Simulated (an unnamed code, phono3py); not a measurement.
# Phonon transport in CaF2 (Fluorite, Fm-3m), part 4 of 4

Wanted: κ(T), lifetimes and mean free paths for CaF2 (Fluorite).

What experiment has found for this phase:
- thermal conductivity 9.76 W/m/K near room temperature (given in “Predicting the lattice thermal conductivity of solids by solving the Boltzmann transport equation: AFLOW - AAPL an automated, accurate and efficient framework”, 2017, arXiv:1611.05481)

unnamed code; DFT LDA, scalar-relativistic, plane waves, PAW.

So far, κ at 300 K (relaxation time) (W/m/K): step 6 (third-order constants on small settings) 15.7. Also highest frequency (cm⁻¹): step 6 487. The relaxed cell has a = 5.326 Å (conventional setting).

**7. Third-order constants and the Boltzmann equation, third order supercell 3×3×3, atoms in the supercell 81 (continued)**

300 K; a sample spread over frequency. Mode lifetimes, by row, the first 40 of 90 rows:

| q1 | q2 | q3 | branch | frequency (THz) | rms speed (km/s) | three-phonon rate (1/ps) | isotope rate (1/ps) | lifetime (ps) | mean free path (nm) |
| --- | --- | --- | --- | --- | --- | --- | --- | --- | --- |
| 0 | 0.0476 | 0.0476 | 1 | 0.6 | 3.36 | 0.0257 | 3.88e-7 | 38.9 | 131 |
| 0.0476 | 0.0952 | 0.1905 | 1 | 1.83 | 3.56 | 0.168 | 6.13e-5 | 5.97 | 21.2 |
| 0 | 0.1429 | 0.2381 | 1 | 2.596 | 3.33 | 0.278 | 2.62e-4 | 3.6 | 12 |
| 0 | 0.1429 | 0.2857 | 1 | 3.049 | 3.2 | 0.333 | 5.52e-4 | 3 | 9.59 |
| 0 | 0.2381 | 0.2857 | 2 | 3.377 | 3.47 | 0.544 | 8.28e-4 | 1.84 | 6.38 |
| 0.0476 | 0.1429 | -0.2381 | 1 | 3.669 | 3.17 | 0.442 | 0.00137 | 2.25 | 7.13 |
| 0 | 0.0476 | -0.3333 | 2 | 3.926 | 2.11 | 0.202 | 0.00254 | 4.88 | 10.3 |
| 0 | 0.1905 | -0.2381 | 2 | 4.141 | 2.5 | 0.217 | 0.00376 | 4.54 | 11.3 |
| 0.0476 | 0.0952 | 0.4286 | 2 | 4.322 | 2.69 | 0.276 | 0.00481 | 3.56 | 9.56 |
| 0 | 0.1905 | -0.2857 | 1 | 4.432 | 2.17 | 0.279 | 0.00716 | 3.5 | 7.59 |
| 0.0476 | 0.0952 | 0.4762 | 2 | 4.555 | 2.48 | 0.303 | 0.00701 | 3.23 | 8.01 |
| 0 | 0.2381 | -0.2857 | 2 | 4.717 | 2.46 | 0.8 | 0.00279 | 1.25 | 3.06 |
| 0.0476 | 0.4762 | -0.4762 | 1 | 4.831 | 1.3 | 2.54 | 1.42e-6 | 0.393 | 0.51 |
| 0.0476 | 0.2381 | -0.4286 | 1 | 4.955 | 1.7 | 0.452 | 0.0089 | 2.17 | 3.7 |
| 0.1429 | 0.4762 | -0.381 | 1 | 5.04 | 1.38 | 1.9 | 7.46e-6 | 0.526 | 0.727 |
| 0 | 0.3333 | -0.3333 | 1 | 5.137 | 0.07 | 1.18 | 6.46e-4 | 0.848 | 0.0579 |
| 0 | 0.4286 | 0.4286 | 1 | 5.226 | 3.33 | 2.16 | 7.67e-29 | 0.463 | 1.54 |
| 0 | 0.2857 | -0.381 | 2 | 5.31 | 1.84 | 1.11 | 8.18e-4 | 0.902 | 1.65 |
| 0 | 0.1905 | 0.4762 | 2 | 5.401 | 3.26 | 0.396 | 0.00666 | 2.49 | 8.11 |
| 0.1429 | 0.3333 | -0.2857 | 2 | 5.534 | 1.97 | 0.683 | 0.00608 | 1.45 | 2.85 |
| 0.1429 | 0.381 | -0.2857 | 2 | 5.664 | 1.93 | 0.411 | 0.0116 | 2.36 | 4.57 |
| 0.1905 | 0.381 | -0.3333 | 2 | 5.774 | 0.23 | 0.76 | 0.00327 | 1.31 | 0.307 |
| 0 | 0.2381 | -0.4762 | 2 | 5.868 | 0.88 | 0.512 | 0.00313 | 1.94 | 1.7 |
| 0.0476 | 0.3333 | 0.4762 | 3 | 6.034 | 4.29 | 1.12 | 2.97e-5 | 0.895 | 3.84 |
| 0.0476 | 0.4762 | -0.4762 | 4 | 6.229 | 2.42 | 0.344 | 0.00191 | 2.89 | 6.99 |
| 0 | 0.381 | -0.4286 | 3 | 6.406 | 2.56 | 0.425 | 7.46e-4 | 2.35 | 6 |
| 0.1429 | 0.2857 | -0.4286 | 3 | 6.617 | 3.73 | 1.14 | 6.13e-4 | 0.878 | 3.28 |
| 0.0476 | 0.3333 | 0.381 | 3 | 6.779 | 4.69 | 1.2 | 1.01e-6 | 0.833 | 3.9 |
| 0.1429 | 0.3333 | 0.4762 | 3 | 6.901 | 4.5 | 1.2 | 2.98e-5 | 0.831 | 3.74 |
| 0 | 0.2381 | -0.381 | 3 | 7.024 | 2.44 | 0.432 | 0.00864 | 2.27 | 5.54 |
| 0.0476 | 0.1429 | 0.4286 | 3 | 7.118 | 2.4 | 0.426 | 0.0136 | 2.27 | 5.46 |
| 0.0952 | 0.3333 | -0.4762 | 4 | 7.224 | 1.54 | 0.553 | 0.0113 | 1.77 | 2.73 |
| 0 | 0.381 | -0.381 | 5 | 7.33 | 3.19 | 0.37 | 0.0228 | 2.54 | 8.12 |
| 0.0952 | 0.2857 | -0.381 | 4 | 7.412 | 0.45 | 0.53 | 0.0204 | 1.82 | 0.812 |
| 0.1905 | 0.381 | -0.4286 | 4 | 7.473 | 1.84 | 0.481 | 0.0267 | 1.97 | 3.62 |
| 0.0476 | 0.3333 | -0.4286 | 5 | 7.588 | 2.53 | 0.531 | 0.0163 | 1.83 | 4.62 |
| 0.0952 | 0.2857 | 0.381 | 5 | 7.662 | 3.58 | 0.529 | 0.00488 | 1.87 | 6.7 |
| 0 | 0.2381 | -0.4762 | 5 | 7.744 | 0.96 | 0.644 | 0.015 | 1.52 | 1.46 |
| 0.0952 | 0.3333 | -0.2381 | 4 | 7.812 | 1.18 | 0.523 | 0.0274 | 1.82 | 2.15 |
| 0.0952 | 0.1905 | 0.3333 | 4 | 7.902 | 0.88 | 0.392 | 0.0151 | 2.46 | 2.16 |

Without the LO-TO term. Gamma linewidths, by row:

| branch | frequency (cm⁻¹) | three-phonon rate (1/ps) | isotope rate (1/ps) | FWHM (cm⁻¹) |
| --- | --- | --- | --- | --- |
| 4 | 277.6 | 0.352 | 0.0187 | 1.97 |
| 5 | 277.6 | 0.352 | 0.0187 | 1.97 |
| 6 | 277.6 | 0.352 | 0.0187 | 1.97 |
| 7 | 339 | 0.69 | 6.20e-33 | 3.67 |
| 8 | 339 | 0.69 | 6.20e-33 | 3.67 |
| 9 | 339 | 0.69 | 6.20e-33 | 3.67 |

W/m/K, third of the trace; RTA populations with a boundary rate v/L added to each mode (Matthiessen's rule). Kappa by grain size, by row:

| T (K) | bulk | 10 nm | 30 nm | 100 nm | 300 nm | 1000 nm | 10000 nm | 100000 nm |
| --- | --- | --- | --- | --- | --- | --- | --- | --- |
| 100 | 55.59 | 6.639 | 13.66 | 24.08 | 33.95 | 43.19 | 53.11 | 55.31 |
| 300 | 14.5 | 6.638 | 9.473 | 11.81 | 13.16 | 13.97 | 14.44 | 14.5 |
| 600 | 7.219 | 4.412 | 5.6 | 6.442 | 6.872 | 7.096 | 7.205 | 7.217 |

W/m/K, third of the trace; RTA populations with the isotope rates scaled. Kappa by mass disorder, by row:

| T (K) | no isotopes | as typed | variance x 3 | variance x 10 | variance x 30 |
| --- | --- | --- | --- | --- | --- |
| 100 | 57.66 | 55.59 | 52.33 | 45.17 | 35.67 |
| 300 | 14.67 | 14.5 | 14.19 | 13.34 | 11.78 |
| 600 | 7.262 | 7.219 | 7.138 | 6.891 | 6.373 |

At 300 K the relaxation-time value is 14.9 W/(m K).

**8. The ladder**

Ladder, by row:

| cells or q mesh | k mesh | pair cutoff | atoms in the supercell | q-mesh of the transport sums | κ at 300 K (relaxation time) (W/m/K) | κ at 300 K (full solution) (W/m/K) | core-minutes |
| --- | --- | --- | --- | --- | --- | --- | --- |
| 2x2x2 | 6x6x6 | 2.813 | 24 | 11×11×11 | 15.74 | 16.1 | 56.1 |
| 6x6x6 | 6x6x6 | 2.813 | 81 | 21×21×21 | 14.95 | - | 319.4 |

**9. Results**

```json
{
 "highest frequency": "486.6 cm⁻¹",
 "Debye temperature from the second moment": "524 K",
 "κ at 300 K (relaxation time)": "14.95 W/m/K",
 "mean free path at half of κ": "10.2 nm",
 "share of κ above the three lowest branches": "0.28"
}
```

What this shows: The lattice of CaF2 (Fluorite) conducts 14.9 W/(m K) at 300 K by LDA (mean over directions, relaxation-time solution). The full solution on the same constants gives 14.67. Above 300 K the relaxation-time κ falls as T^-0.94, near the 1/T law of three-phonon scattering. Grains of 100 nm would keep 81 % of the bulk value at 300 K, and grains of 1 µm 96 %. Removing the natural isotope disorder raises κ at 300 K by 1 %. The first rung (24 atoms, cutoff 2.81 Å) gave 15.7 W/(m K) by relaxation time for 0.18 times the cost of the last; the two share the cutoff and differ in supercell or meshes, so the cutoff itself is not tested. A measured thermal conductivity near room temperature is 9.76 W/m/K (arXiv:1611.05481); the calculated 14.7 W/m/K differs by +50 %. The relaxed cell is 7 % smaller in volume than the database cell, which stiffens most phonons and usually raises κ; no run here tested that. Four-phonon, defect and boundary scattering, which are left out, would lower the calculated value; thermal expansion is left out too. The last run computed the relaxation-time solution alone; it counts normal processes as resistive, so the full solution usually lies higher: phono3py's direct solution on these constants gave 14.67 W/(m K) on a 15×15×15 mesh, and that is the three-phonon value to set against a measurement. The sum rules changed one orbit of cubic constants by up to 7 %. The conductivities include the coherence part between close branches; the shares for grains, isotopes, branches and paths are of the relaxation-time populations alone. Cubic couplings among atoms farther apart than the pair cutoff are dropped, and neither the cutoff nor the q-mesh was shown to be converged here. The interpolation has no quadrupole term, so branches near the zone centre are less sure, since this crystal has sites that are not centres of inversion. The PAW files were made for PBE and are used here under another functional, for which the program regenerates the frozen cores. The cell of these runs is 7 % smaller in volume than the database cell; frequencies and all that rests on them shift with it.

Run time: 21 min on 16 threads of Arm Neoverse N1, shared host (unnamed code, finite-displacement phonons and thermal conductivity, LDA, CaF2, 3 atoms in the unit cell, k-mesh 6×6×6, cutoff 420 eV, q-mesh 6×6×6, third-order supercell 3×3×3, dense mesh 21×21×21).

[Logs are printed without paths, hosts, clocks, repeated set-up lines and the standing remarks that a program may print on its own settings, such as how far it seeks lower states.]

[Hosts, paths, dates, database ids (printed as entryN), source tags and the programs' standing remarks are cut or masked in the printed files.]

[A step with changed settings may run another functional than the one named; its input shows which.]
